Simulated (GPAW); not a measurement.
# Calculated records

**NaCoO2 (R-3m): G0W0 with GPAW, start to end**

Symmetry: R-3m, No. 166, trigonal system. The conventional cell has a = 2.881 Å, b = 2.881 Å, c = 15.440 Å, α = 90.00°, β = 90.00°, γ = 120.00°. Na has 6 O at 2.30 Å nearest. Co has 6 O at 1.93 Å nearest. O has 3 Co at 1.93 Å and 3 Na at 2.30 Å nearest. Farther neighbours and most contacts between anions are not listed.

```
Na Co O
1.0
     1.44068    0.83178    5.14666
    -1.44068    0.83178    5.14666
     0.00000   -1.66356    5.14666
Na Co O
1 1 2
Direct
  0.00000 0.00000 0.00000
  0.50000 0.50000 0.50000
  0.23059 0.23059 0.23059
  0.76941 0.76941 0.76941
```

```yaml
method: DFT, LDA, plane waves, PAW (and 1 further level or step)
program: GPAW 26.7.0
settings_of_one_run: cutoff 600 eV, GPAW PAW setups 1.2.1 data release, 4×4×4 k-mesh, nbands 134
cost: 4 runs, 87 s in all on 4 MPI ranks of Arm Neoverse V2, shared host (the runs of this entry)
notes: This run has no spin polarisation, although Co can carry a moment. The cell and positions are those that the Materials Project relaxed with its own functionals (PBE, PBE+U or r2SCAN), kept fixed. Bands and cutoff are finite, so the gap is not at the basis limit. The miss can reach some tenths of an eV and take either sign; the mesh is an error of its own. The 4×4×4 mesh is coarse for this cell, which bears on the long-range parts of exchange and screening. The runs have no spin polarisation. For a closed low-spin shell that is the natural state; where a d or f shell is open it is a constraint, and the gap is then not the crystal’s own.
lda_gap: 0.81 eV, indirect
g0w0_gap_on_the_mesh: 2.20 eV
gw_settings: 4×4×4 mesh, 57 bands, screening to 78 eV, Godby-Needs plasmon pole
known_limits: not at the basis limit; no spin polarisation; d states lean on the start; coarse k mesh
```

G0W0 moves the gap on the mesh from 0.81 eV to 2.20 eV (+1.39 eV), with Z of 0.70 and 0.72 at the edges. Only 2 of the mesh's irreducible points were corrected, so a valley elsewhere could overtake.

[Paths, hosts, dates, memory and timing lines, banners, echoed tables and standing remarks are left out of the program output.]

[Logs are printed without paths, hosts, clocks, repeated set-up lines and the standing remarks that a program may print on its own settings, such as how far it seeks lower states.]

[Runs of the session that timed out or met a known fault of the program may be left out.]

[Hosts, paths, dates, database ids (printed as entryN), source tags and the programs' standing remarks are cut or masked in the printed files.]
